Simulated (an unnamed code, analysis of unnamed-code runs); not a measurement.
# Formation energy and levels of the hydrogen on a lattice site H_As in AlAs (F-43m)

Wanted: the transition levels of a hydrogen on a lattice site in AlAs (F-43m), from a cell of 54 host atoms with 1 As taken out and 1 H put in.

Main program and level: unnamed code; place-levels on PBE runs: charge-transition levels and formation energies with image-charge correction and potential alignment at the atomic sites; PAW set soft_1.

This is a report of a sequence of runs, with most program output left out.

### Step 1. Starting point

The cell holds 54 atoms: 27 Al, 26 As and 1 H. Cell: a = 12.150 Å, b = 12.150 Å, c = 12.150 Å, α = 60.0°, β = 60.0°, γ = 60.0°. It derives from AlAs (space group F-43m). Nearest the centre at fractional (0.417, 0.417, 0.417): H28 at 0.00 Å, Al29 at 2.48 Å, Al45 at 2.48 Å, Al33 at 2.48 Å, Al27 at 2.48 Å, As16 at 4.05 Å, As24 at 4.05 Å, As12 at 4.05 Å.

Coordinates:

```xyz
54
Lattice="0.0000 8.5915 8.5915 8.5915 0.0000 8.5915 8.5915 8.5915 0.0000" Properties=species:S:1:pos:R:3 pbc="T T T"
Al    0.0000    0.0000    0.0000
As    1.4319    1.4319    1.4319
Al    2.8638    2.8638    0.0000
As    4.2957    4.2957    1.4319
Al    5.7276    5.7276    0.0000
As    7.1596    7.1596    1.4319
Al    2.8638    0.0000    2.8638
As    4.2957    1.4319    4.2957
Al    5.7276    2.8638    2.8638
As    7.1596    4.2957    4.2957
Al    8.5915    5.7276    2.8638
As   10.0234    7.1596    4.2957
Al    5.7276    0.0000    5.7276
As    7.1596    1.4319    7.1596
Al    8.5915    2.8638    5.7276
As   10.0234    4.2957    7.1596
Al   11.4553    5.7276    5.7276
As   12.8872    7.1596    7.1596
Al    0.0000    2.8638    2.8638
As    1.4319    4.2957    4.2957
Al    2.8638    5.7276    2.8638
As    4.2957    7.1596    4.2957
Al    5.7276    8.5915    2.8638
As    7.1596   10.0234    4.2957
Al    2.8638    2.8638    5.7276
As    4.2957    4.2957    7.1596
Al    5.7276    5.7276    5.7276
H     7.1596    7.1596    7.1596
Al    8.5915    8.5915    5.7276
As   10.0234   10.0234    7.1596
Al    5.7276    2.8638    8.5915
As    7.1596    4.2957   10.0234
Al    8.5915    5.7276    8.5915
As   10.0234    7.1596   10.0234
Al   11.4553    8.5915    8.5915
As   12.8872   10.0234   10.0234
Al    0.0000    5.7276    5.7276
As    1.4319    7.1596    7.1596
Al    2.8638    8.5915    5.7276
As    4.2957   10.0234    7.1596
Al    5.7276   11.4553    5.7276
As    7.1596   12.8872    7.1596
Al    2.8638    5.7276    8.5915
As    4.2957    7.1596   10.0234
Al    5.7276    8.5915    8.5915
As    7.1596   10.0234   10.0234
Al    8.5915   11.4553    8.5915
As   10.0234   12.8872   10.0234
Al    5.7276    5.7276   11.4553
As    7.1596    7.1596   12.8872
Al    8.5915    8.5915   11.4553
As   10.0234   10.0234   12.8872
Al   11.4553   11.4553   11.4553
As   12.8872   12.8872   12.8872
```

Screening for the image-charge correction: ε∞ = 9.51, ε0 = 11.54, computed on the host (DFPT, PBEsol, on the r2SCAN cell), and a cell off the functional's own equilibrium shifts the ionic part.

The cell's shortest repeat is 12.2 Å.

### Step 2. The runs of each charge state

Levels follow from differences of total energies between charge states, each relaxed by itself.

Each atom starts 0.05 Å or so off its site in a random direction: a symmetric start keeps its symmetry, and would miss off-centre moves and Jahn–Teller distortions. Forces are taken at the zone centre alone. The cell holds 1 electron fewer than the neutral one, with a uniform background that keeps it neutral on the whole. The electron count is odd, so at least one spin is unpaired; this run locks the moment at 1 μB.

The sampling was tested on the host first: at the k-points planned (1x1x1 Gamma-centred) its energy lies 0.209 eV an atom from the dense-mesh value, so the final energies take a denser sampling.

One state's input; the others differ in charge, spin, start and seed, and in occupations where the table says so.

Contents of qp1_M1.relax_smeared/input.yaml:

```yaml
crystal:
  lattice:
    - [0.0, 2.86382453, 2.86382453]
    - [2.86382453, 0.0, 2.86382453]
    - [2.86382453, 2.86382453, 0.0]
  atoms:
    - { symbol: Al, position: [0.0, 0.0, 0.0] }
    - { symbol: As, position: [0.25, 0.25, 0.25] }
  supercell: [3, 3, 3]
  defects: [{ substitution: { at: 27, symbol: H } }]
total_charge: 1
basis:
  ecutwfc: 420
  xc_grid: 2
hamiltonian:
  xc: pbe
  pseudopotentials: { kind: paw, paw: { folder: soft_1 } }
kpoints:
  mp_grid: { grid: [1, 1, 1] }
magnetization:
  spin_polarized: true
  initial_magnetization: 1
  spin_locking: { lock_magnetization: hard }
scf:
  occupations: { method: fermi_dirac, width: 0.01 }
  max_iter: 80
output:
  forces: true
  charged_corrections: { epsilon: 9.51, static_epsilon: 11.54 }
relax:
  f_tol: 0.01
  max_steps: 80
  random_displacement: { amplitude: 0.05, seed: 9029 }
checkpoint:
  write: "../qp1_M1.relax_smeared.run"
  compress: false
  write_wavefunctions: true
  write_every: 100000
```

Started as:

```console
dft run input.yaml --threads 4 --pin off --max-ram 7536MiB --backend cpu --events-out ev --progress --plain --runs-dir out
```

Defect states can disperse in a cell of this size, so the energy is taken again at a 2×2×2 shifted mesh, on the relaxed structure.

The run of this state that the levels use, under PBE:

Contents of qp1_M1.point/input.yaml:

```yaml
crystal:
  checkpoint: "../qp1_M1.relax_smeared.run"
  host: checkpoint
total_charge: 1
basis:
  ecutwfc: 420
  xc_grid: 2
hamiltonian:
  xc: pbe
  pseudopotentials: { kind: paw, paw: { folder: soft_1 } }
kpoints:
  mp_grid: { grid: [2, 2, 2], shift: [0.5, 0.5, 0.5] }
magnetization:
  spin_polarized: true
  initial_magnetization: 1
  spin_locking: { lock_magnetization: hard }
scf:
  occupations: { method: fermi_dirac, width: 0.01 }
  max_iter: 80
output:
  forces: true
  eigenvalues: true
  charged_corrections:
    epsilon: 9.51
    static_epsilon: 11.54
    defect_position: [0.416667, 0.416667, 0.416667]
  eigenstates: { localisation: true }
  populations: true
  efg: {}
  band_densities: [{ bands: [v1, v1] }, { bands: [c1, c1] }]
  write_density: true
  write_potential: true
  volumetric_format: npy
checkpoint:
  read: "../qp1_M1.relax_smeared.run"
  write: "../qp1_M1.point.run"
  compress: false
  write_wavefunctions: false
  write_every: 100000
```

Relaxations under PBE at the zone centre alone; times on 4 threads of Arm Neoverse V2, shared host:

```csv
charge,moment (μB),occupations,outcome,steps,largest displacement against the far atoms (Å),time
0,0,fermi-dirac,converged,20,1.96,2.2 min
+1,1,fermi-dirac,converged,13,0.96,3.2 min
```

Single points under PBE at a 2×2×2 shifted mesh; times on 4 threads of Arm Neoverse V2, shared host:

```csv
charge,moment (μB),occupations,outcome,time
0,0,fermi-dirac,converged,2.1 min
+1,1,fermi-dirac,converged,4 min
```

Distances (Å) from H28 to the nearest atoms after relaxation with PBE:

```csv
charge,moment (μB),1.,2.,3.,4.,5.,6.
0,0,Al 1.79,Al 1.79,As 3.05,As 3.05,As 3.05,As 3.05
+1,1,Al 1.63,Al 3.08,Al 3.09,Al 3.09,As 3.35,As 3.35
```

### Step 3. Placing the levels, PBE

A charged cell interacts with its images and the background, and its potential has another zero than the host's. place-levels removes the first by a point-charge model, screened by the static dielectric constant since the ions have relaxed around the charge, and the second by comparing potentials at atoms far from the defect.

The host is a run of the defect-free crystal in the same cutoffs, grids and k-points, so that basis and sampling errors cancel in part in the differences. The host is run in a cell of 2 atoms on a matching mesh. Its band edges are searched through the zone by a band path, so the gap is smaller than, or equal to, that on the mesh. Chemical potentials are energies per atom of As (grey arsenic (A7)) and H (H2 molecule), run with the same functional and cutoff.

Contents of levels.point.yaml:

```yaml
host:
  run: host.point.run
states: [q0.point.run, qp1_M1.point.run]
geometry_from:
  q0.point.run: q0.relax_smeared.run
  qp1_M1.point.run: qp1_M1.relax_smeared.run
chemical_potentials:
  As:
    energy: -4856.143673
    dataset: "<sha256 of the dataset>"
  H:
    energy: -15.871965
    dataset: "<sha256 of the dataset>"
epsilon: 9.51
static_epsilon: 11.54
vertical:
  - { from: qp1_M1.point.run, to: qp1_M1.point_neutral.run }
```

Started as:

```console
dft place-levels levels.point.yaml -- --threads 4 --pin off --max-ram 7536MiB
```

Elapsed: 0.16 s, on 4 threads of Arm Neoverse V2, shared host.

Levels between the charges placed, in eV above the valence top:

```csv
,gap (eV),(+1/0)
PBE,1.50,0.58
```

Corrections by state:

```csv
charge,moment (μB),image terms and alignment (eV),band filling (eV),ε used,"over the lowest of its charge, as the program ranks them, band filling apart (eV)"
+1,1.0,-0.084,-,11.54,0.000
0,0.0,0.000,-,-,0.000
```

The charged structures listed were also run neutral, and place-levels reads from each pair, by the potential or the spins, how wide the charge is by which they differ; that can be the carrier of either run.

```csv
charge,rms radius (Å),spread where it is widest against the cell (Å),wide from (Å),reading
+1,2.2,1.24,1.72,narrow
```

The neutral runs of these pairs need not share the spin of the lowest neutral state, and very wide values only mean spread over the cell.

From the program's caveats on the states, each cut to its opening words:

- charge 0: its alignment with the host at atomic sites is doubtful: the mean over the far sites moves by -0.0574 eV from their farther parts to their nearer, more than [...]
- charge 0: its displacements don't fall off away from the defect: farther atoms stand 0.02 Å off the host's places

Chemical potentials of the elements' reference phases, run alike. Formation energy by charge state (elemental references; gap 1.50 eV):

```csv
charge,at valence top (eV),at conduction bottom (eV),correction included (eV)
+1,3.22,4.72,-0.08
0,3.79,3.79,0.00
```

(Fermi level (eV), lowest formation energy (eV)): (0.00, 3.22), (0.14, 3.35), (0.27, 3.49), (0.41, 3.63), (0.55, 3.76), (0.68, 3.79), (0.82, 3.79), (0.96, 3.79), (1.09, 3.79), (1.23, 3.79), (1.37, 3.79), (1.50, 3.79)

### Step 4. A changed set-up

The levels are placed again with one choice changed, to see how much they rest on it.

levels.try0.yaml is levels.point.yaml with these lines changed:

```diff
-epsilon: 9.51
-static_epsilon: 11.54
+epsilon: 12.65
+static_epsilon: 15.35
```

Started as:

```console
dft place-levels levels.try0.yaml -- --threads 4 --pin off --max-ram 7536MiB
```

Elapsed: 0.16 s, on 4 threads of Arm Neoverse V2, shared host.

The change: dielectric constants a third too high.

Levels in eV above the valence top; the changed ones are not the defect's:

```csv
,gap (eV),(+1/0)
changed,1.50,0.60
as set up,1.50,0.58
```

The largest shift is 0.03 eV.

### Step 5. What a wrong or other choice does

levels.try1.yaml is levels.point.yaml with these lines changed:

```diff
-epsilon: 9.51
-static_epsilon: 11.54
+epsilon: 500.0
+static_epsilon: 500.0
```

Started as:

```console
dft place-levels levels.try1.yaml -- --threads 4 --pin off --max-ram 7536MiB
```

Run time: 0.16 s. Hardware: 4 threads of Arm Neoverse V2, shared host.

The change: a very large dielectric constant, which removes the point-charge term and changes the alignment.

Levels in eV above the valence top; the changed ones are not the defect's:

```csv
,gap (eV),(+1/0)
changed,1.50,0.69
as set up,1.50,0.58
```

The largest shift is 0.11 eV.

### Step 6. What came out

```yaml
gap_of_the_host: 1.50 eV (PBE)
level_plus_1_over_0: 0.58 eV above the valence top
lowest_of_the_charges_placed_just_above_the_valence_top_0p02_ev: +1
lowest_of_the_charges_placed_just_below_the_conduction_bottom_0p02_ev: 0
lowest_formation_energy_at_mid_gap_of_the_charges_run_elemental_references: 3.79 eV
```

In words: Of the charges placed (0 and +1), the lowest changes at 0.58 eV (+1/0) above the valence top, in a gap of 1.50 eV. Charges above +1 and below 0 were not placed, so these runs say nothing of levels that involve them. States placed: +1 at 1 μB; 0 at 0 μB. Other spin states or structures, where not listed, weren't placed. At charge 0 and +1 the atom put in ends up to 1.9 Å from its starting place, so the name tells the start alone and the levels can join different sites. H is taken at its element; compounds, which aren't counted here, bound the chemical potentials and would shift these formation energies. The program doubts the alignment of potentials for at least one state, a sign that the cell is small. What this leaves open: PBE makes the gap too small and tends to spread out bound carriers; force components of up to 0.38 eV/Å remain in a run at the final settings.

[Logs are printed without paths, hosts, clocks, repeated set-up lines and the standing remarks that a program may print on its own settings, such as how far it seeks lower states.]

[Hosts, paths, dates, database ids (printed as entryN), source tags and the programs' standing remarks are cut or masked in the printed files.]

[Where a table of states has a column of steps, it counts the stored structures, which are thinned; the runs took as many ionic steps or more.]

[A defect's name tells the site on which it was built; relaxed atoms can leave that site.]

[For some hosts the program warned that the k-mesh of the response run may be too coarse for force constants and the static dielectric constant; such warnings are not shown here.]
